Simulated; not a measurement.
# Band gap of AlPO4 (I-4) from density functionals to GW

What gap does each level of theory give for AlPO4 (I-4), and in what time?

Calculated with an electronic-structure code; density functionals, hybrids and G0W0, plane waves, PAW.

This is a report of a sequence of runs, with most program output left out.

In doubt: masses and optical values from hybrid runs of this build are listed as unsure (step 6), which bears on the screening that GW takes from such a start.

## (1) The structure

Symmetry: I-4, No. 82, tetragonal system. The conventional cell has a = 5.021 Å, b = 5.021 Å, c = 7.378 Å, α = 90.00°, β = 90.00°, γ = 90.00°. Nearest to Al lie 4 O at 1.73 Å. Nearest to P lie 4 O at 1.52 Å. O has 1 P at 1.52 Å and 1 Al at 1.73 Å nearest. Farther neighbours and most contacts between anions are not listed.

The cell and positions are those that the Materials Project relaxed with its own functionals (PBE, PBE+U or r2SCAN), kept fixed.

The logs state that the PAW files were generated under PBE.

## (2) LDA on the 6×6×6 mesh

Levels along a band path and on the mesh show where this functional puts the band edges.

This step: DFT, LDA, plane waves, PAW; PAW set soft_1.

The input, input.yaml:

```yaml
crystal:
  lattice:
    - [-2.5103561541, 2.5103561541, 3.6890807833]
    - [2.5103561541, -2.5103561541, 3.6890807833]
    - [2.5103561541, 2.5103561541, -3.6890807833]
  atoms:
    - { symbol: Al, position: [0.0, 0.0, 0.0] }
    - { symbol: P, position: [0.75, 0.25, 0.5] }
    - { symbol: O, position: [0.96197863, 0.59811174, 0.82492434] }
    - { symbol: O, position: [0.86294571, 0.03802137, 0.63613311] }
    - { symbol: O, position: [0.7731874, 0.13705429, 0.17507566] }
    - { symbol: O, position: [0.40188826, 0.2268126, 0.36386689] }
kpoints:
  mp_grid: { grid: [6, 6, 6] }
  band_path:
    path:
      - [[0.0, 0.0, 0.0], [0.0, 0.0, 0.5], [0.25, 0.25, 0.25], [0.0, 0.5, 0.0], [0.0, 0.0, 0.0], [0.5, 0.5, -0.5], [0.36576422, 0.63423578, -0.36576422]]
      - [[-0.36576422, 0.36576422, 0.36576422], [0.0, 0.0, 0.0]]
      - [[0.0, 0.0, 0.5], [-0.23152845, 0.23152845, 0.5]]
      - [[0.5, 0.5, -0.23152845], [0.5, 0.5, -0.5]]
    npoints: 10
hamiltonian:
  xc: lda
  pseudopotentials: { kind: paw, paw: { folder: soft_1 }, xc_functional: pbe }
scf:
  occupations: { method: fermi_dirac, width: 0.02 }
  n_extra_bands: 6
output:
  eigenvalues: true
  write_density: true
  write_potential: true
  elf: true
  volumetric_format: npy
```

On the command line:

```
> dft run input.yaml --threads 2 --pin off --max-ram 73728MiB --backend cuda --events-out ev --progress --plain --runs-dir out --devices 1 --max-vram 13GiB
```

Elapsed: 10 s, on 1 × NVIDIA H100 80GB HBM3 (shared by 6 runs) with 2 threads of AMD EPYC 7R13 (Zen 3), shared host; peak memory 0.9 GiB; 2.7 s of CPU time.

Numbers from this step:

| Item | Value |
| --- | --- |
| filled bands | 16 |
| gap | 5.634 eV |
| valence top at | Γ |
| conduction bottom at | Γ |
| least direct gap | 5.634 eV |

Over mesh and path the gap is 5.634 eV, direct, at k = Γ.

## (3) HSE06 on the 4×4×4 mesh

HSE06 mixes in a quarter of exact exchange at short range.

This step: DFT, HSE06, plane waves, PAW; PAW set soft_1.

The input, input.yaml:

```yaml
crystal:
  lattice:
    - [-2.5103561541, 2.5103561541, 3.6890807833]
    - [2.5103561541, -2.5103561541, 3.6890807833]
    - [2.5103561541, 2.5103561541, -3.6890807833]
  atoms:
    - { symbol: Al, position: [0.0, 0.0, 0.0] }
    - { symbol: P, position: [0.75, 0.25, 0.5] }
    - { symbol: O, position: [0.96197863, 0.59811174, 0.82492434] }
    - { symbol: O, position: [0.86294571, 0.03802137, 0.63613311] }
    - { symbol: O, position: [0.7731874, 0.13705429, 0.17507566] }
    - { symbol: O, position: [0.40188826, 0.2268126, 0.36386689] }
kpoints:
  mp_grid: { grid: [4, 4, 4] }
  band_path:
    path:
      - [0.0, 0.0, 0.0]
      - [0.0, 0.0, 0.5]
      - [0.25, 0.25, 0.25]
      - [0.0, 0.5, 0.0]
      - [0.5, 0.5, -0.5]
      - [0.36576422, 0.63423578, -0.36576422]
      - [-0.36576422, 0.36576422, 0.36576422]
      - [-0.23152845, 0.23152845, 0.5]
    npoints: 1
hamiltonian:
  xc: hse06
  pseudopotentials: { kind: paw, paw: { folder: soft_1 } }
scf:
  occupations: { method: fixed }
  n_extra_bands: 6
output:
  eigenvalues: true
```

Wall time 17 s (1 × NVIDIA H100 80GB HBM3 (shared by 6 runs) with 2 threads); peak memory 1.2 GiB.

Numbers from this step:

```
gap                     : 7.625 eV
valence top at          : Γ
conduction bottom at    : Γ
least direct gap        : 7.625 eV
exact-exchange fraction : 0.25
```

Over mesh and listed points the gap is 7.625 eV, direct, at k = Γ. HSE06 against LDA: 7.625 − 5.634 = +1.991 eV. The runs also differ in mesh (6×6×6 and 4×4×4), so how much of this comes from the functional alone is not known.

## (4) PBE0 on the 4×4×4 mesh

PBE0 mixes in a quarter of exact exchange at all distances.

This step: DFT, PBE0, plane waves, PAW; PAW set soft_1.

input.yaml, as its differences from that of step 3:

```diff
@@ -26,3 +26,3 @@
 hamiltonian:
-  xc: hse06
+  xc: pbe0
   pseudopotentials: { kind: paw, paw: { folder: soft_1 } }
```

It took 18 s on 1 × NVIDIA H100 80GB HBM3 (shared by 6 runs) with 2 threads; peak memory 1.2 GiB; 23 s of CPU time.

Numbers from this step:

| Property | Result |
| --- | --- |
| gap | 8.395 eV |
| valence top at | Γ |
| conduction bottom at | Γ |
| least direct gap | 8.395 eV |
| exact-exchange fraction | 0.25 |

Over mesh and listed points the gap is 8.395 eV, direct, at k = Γ. PBE0 against HSE06: 8.395 − 7.625 = +0.770 eV, with the same mesh, files and cutoff, and both edges at the same k points.

## (5) G0W0@LDA, 6×6×6 mesh, 736 empty bands, screening to 230 eV, PAW set soft_1 files

G0W0 replaces the xc potential by a self-energy built once from the orbitals of the start. Levels are corrected in the window of bands that the input names, at points of the mesh.

This step: G0W0 on LDA, plane waves, PAW; PAW set soft_1.

The input, input.yaml:

```yaml
crystal:
  lattice:
    - [-2.5103561541, 2.5103561541, 3.6890807833]
    - [2.5103561541, -2.5103561541, 3.6890807833]
    - [2.5103561541, 2.5103561541, -3.6890807833]
  atoms:
    - { symbol: Al, position: [0.0, 0.0, 0.0] }
    - { symbol: P, position: [0.75, 0.25, 0.5] }
    - { symbol: O, position: [0.96197863, 0.59811174, 0.82492434] }
    - { symbol: O, position: [0.86294571, 0.03802137, 0.63613311] }
    - { symbol: O, position: [0.7731874, 0.13705429, 0.17507566] }
    - { symbol: O, position: [0.40188826, 0.2268126, 0.36386689] }
kpoints:
  mp_grid: { grid: [6, 6, 6] }
hamiltonian:
  xc: lda
  pseudopotentials: { kind: paw, paw: { folder: soft_1 }, xc_functional: pbe }
scf:
  occupations: { method: fixed }
gw:
  n_empty_bands: 736
  ecut_chi: 230.0
  qp_bands: [v2, c2]
  qp_kpoints: band_edges
  screening: { model: contour_deformation }
```

Wall time 16 min (1 × NVIDIA H100 80GB HBM3 (shared by 6 runs) with 2 threads); peak memory 5.7 GiB.

This step gave:

| Property | Result |
| --- | --- |
| bands summed | 752 |
| RPA ε∞ on this mesh (eigenvalues) | 2.083, 2.083, 2.092 |
| plane waves in the screening matrix | 741 |
| G0W0 gap over the corrected points | 9.044 eV |
| k of the valence top | 0, 0, 0 |
| k of the conduction bottom | 0, 0, 0 |
| starting gap on the mesh | 5.634 eV |
| Z at the valence top | 0.8025 |
| Z at the conduction bottom | 0.8766 |
| least direct G0W0 gap over the corrected points | 9.044 eV |

Over all 36 irreducible mesh points the G0W0 gap is 9.044 eV, direct, at k = Γ. The LDA gap of this run on the mesh is 5.634 eV. The two states that bound the G0W0 gap lie that far apart at the start, so the correction of the gap is 9.044 − 5.634 = +3.410 eV.

## (6) G0W0@HSE06, 6×6×6 mesh, 342 empty bands, screening to 138 eV, PAW set soft_1 files

This step: G0W0 on HSE06, plane waves, PAW; PAW set soft_1.

input.yaml, as its differences from that of step 5:

```diff
@@ -15,4 +15,4 @@
 hamiltonian:
-  xc: lda
-  pseudopotentials: { kind: paw, paw: { folder: soft_1 }, xc_functional: pbe }
+  xc: hse06
+  pseudopotentials: { kind: paw, paw: { folder: soft_1 } }
 scf:
@@ -20,4 +20,4 @@
 gw:
-  n_empty_bands: 736
-  ecut_chi: 230.0
+  n_empty_bands: 342
+  ecut_chi: 138
   qp_bands: [v2, c2]
```

Elapsed: 4.5 min, on 1 × NVIDIA H100 80GB HBM3 (shared by 6 runs) with 2 threads; peak memory 2.9 GiB; 7 min of CPU time.

This step gave:

| Property | Result |
| --- | --- |
| bands summed | 358 |
| RPA ε∞ on this mesh (eigenvalues) | 1.866, 1.866, 1.871 |
| plane waves in the screening matrix | 331 |
| G0W0 gap over the corrected points | 9.653 eV |
| k of the valence top | 0, 0, 0 |
| k of the conduction bottom | 0, 0, 0 |
| starting gap on the mesh | 7.626 eV |
| Z at the valence top | 0.8377 |
| Z at the conduction bottom | 0.9016 |
| least direct G0W0 gap over the corrected points | 9.653 eV |

Over all 36 irreducible mesh points the G0W0 gap is 9.653 eV, direct, at k = Γ. The HSE06 gap of this run on the mesh is 7.626 eV. The two states that bound the G0W0 gap lie that far apart at the start, so the correction of the gap is 9.653 − 7.626 = +2.027 eV. G0W0@HSE06 against G0W0@LDA with 358 bands (a further run, in the table below): 9.653 − 8.887 = +0.766 eV, with the same mesh, files and cutoffs, and both edges at the same k points.

## (7) Gap and time by level

Each gap is the least one over the points named; times are wall times on shared hosts, not benchmarks. A G0W0 time includes the run's own self-consistent start. Runs with listed points see these and the mesh alone, so an edge that moves elsewhere is missed. Rows marked * are further runs, not shown as steps, whose inputs differ from the G0W0 step on the same start in the columns given; solver thresholds can differ too.

```csv
level,mesh,"files, cutoff","bands summed, screening",points,gap (eV),valence top,conduction bottom,least direct gap (eV),time
LDA,6×6×6,"soft_1 PAW, 420 eV",-,mesh and path,5.634,Γ,Γ,5.634,10 s
HSE06,4×4×4,"soft_1 PAW, 420 eV",-,mesh and listed points,7.625,Γ,Γ,7.625,17 s
PBE0,4×4×4,"soft_1 PAW, 420 eV",-,mesh and listed points,8.395,Γ,Γ,8.395,18 s
G0W0@LDA*,6×6×6,"soft_1 PAW, 420 eV","137, 69 eV",all 36 irreducible mesh points,8.620,Γ,Γ,8.620,80 s
G0W0@LDA*,6×6×6,"soft_1 PAW, 420 eV","358, 138 eV",all 36 irreducible mesh points,8.887,Γ,Γ,8.887,4.8 min
G0W0@LDA,6×6×6,"soft_1 PAW, 420 eV","752, 230 eV",all 36 irreducible mesh points,9.044,Γ,Γ,9.044,16 min
G0W0@LDA*,4×4×4,"soft_1 PAW, 420 eV","358, 138 eV",all 14 irreducible mesh points,8.892,Γ,Γ,8.892,43 s
G0W0@HSE06,6×6×6,"soft_1 PAW, 420 eV","358, 138 eV",all 36 irreducible mesh points,9.653,Γ,Γ,9.653,4.5 min
```

## (8) Outcome

```yaml
lda_over_mesh_and_path: 5.634 eV
hse06_over_mesh_and_listed_points: 7.625 eV
pbe0_over_mesh_and_listed_points: 8.395 eV
g0w0_lda_752_bands_6x6x6_over_all_36_irreducible_mesh_points: 9.044 eV
g0w0_hse06_over_all_36_irreducible_mesh_points: 9.653 eV
known_limits: finite bands, screening cutoff and k mesh; no spin-orbit coupling in G0W0
```

In words: The rows run from 5.634 eV (LDA) to 9.653 eV (G0W0@HSE06). They differ in mesh, bands and screening cutoff of G0W0 and the points over which the gap was sought as well as in level, so only pairs that share these are like for like. PBE0 against HSE06: 8.395 − 7.625 = +0.770 eV, with the same mesh, files and cutoff, and both edges at the same k points. G0W0@HSE06 against G0W0@LDA with 358 bands: 9.653 − 8.887 = +0.766 eV, with the same mesh, files and cutoffs, and both edges at the same k points. G0W0@LDA (752 bands, 6×6×6) moves the gap of its own start on the mesh by 9.044 − 5.634 = +3.410 eV, between the same two levels. Both edges that LDA shows over mesh and path lie at k points where levels were corrected. Levels at other points were not corrected, so a lower G0W0 gap elsewhere in the zone is not ruled out. G0W0@HSE06 moves the gap of its own start on the mesh by 9.653 − 7.626 = +2.027 eV, between the same two levels. Both edges that HSE06 shows over mesh and listed points lie at k points where levels were corrected. Levels at other points were not corrected, so a lower G0W0 gap elsewhere in the zone is not ruled out. For G0W0@LDA: from 137 bands and 69 eV to 752 bands and 230 eV the gap moves by 9.044 − 8.620 = +0.424 eV (rung by rung 8.620, 8.887, 9.044 eV); bands and screening cutoff rise together, so their parts are not told apart. A line in one over the bands through the two highest rungs gives 9.044 + (9.044 − 8.887) × 358 / (752 − 358) = 9.187 eV, and through the pair below 8.887 + (8.887 − 8.620) × 137 / (358 − 137) = 9.053 eV. The two differ by 0.134 eV, not under the 0.030 eV asked, so the law does not hold well over these rungs and the limit is not known. The other G0W0 rows are shown at one basis each (358 bands), so their distance from the limit is not known here. With the 4×4×4 mesh in place of the 6×6×6 mesh and all else as in the G0W0@LDA row with 358 bands, the gap differs by 8.892 − 8.887 = +0.005 eV, and that of the start by 5.634 − 5.634 = +0.000 eV. The G0W0 runs are scalar-relativistic. G0W0@LDA runs of this series with other atomic data on the same mesh, not shown as steps, give 8.895 eV (hard PAW, 930 eV, 362 bands, screening to 138 eV; the table's row with the same empty bands and screening cutoff has 8.887 eV); where bands and cutoffs differ too, the part of the files is not isolated. Failed or unusable runs of this series, left out of the table: G0W0@PBE0 (6×6×6 mesh, soft_1 PAW files, 420 eV, 342 empty bands) reached its time limit after 3.1 min.

[Paths, hosts, dates, memory and timing lines, banners, echoed tables and standing remarks are left out of the program output.]

[Logs are printed without paths, hosts, clocks, repeated set-up lines and the standing remarks that a program may print on its own settings, such as how far it seeks lower states.]

[Runs of the session that timed out or met a known fault of the program may be left out.]

[Cells called generated may have been cut or substituted from an entry of the Crystallography Open Database or the Materials Project.]

[Hosts, paths, dates, database ids (printed as entryN), source tags and the programs' standing remarks are cut or masked in the printed files.]

[Where an RPA ε∞ is given, it is that of the G0W0 mesh and is not shown converged in it. Names of k-points follow the symmetry that the program found, which can be lower than the space group named. Band edges on a path are those of the sampled points; other points can move an edge, and change direct to indirect where valleys lie close.]

[Hybrid gaps are those of their k-mesh and are not shown converged in it.]
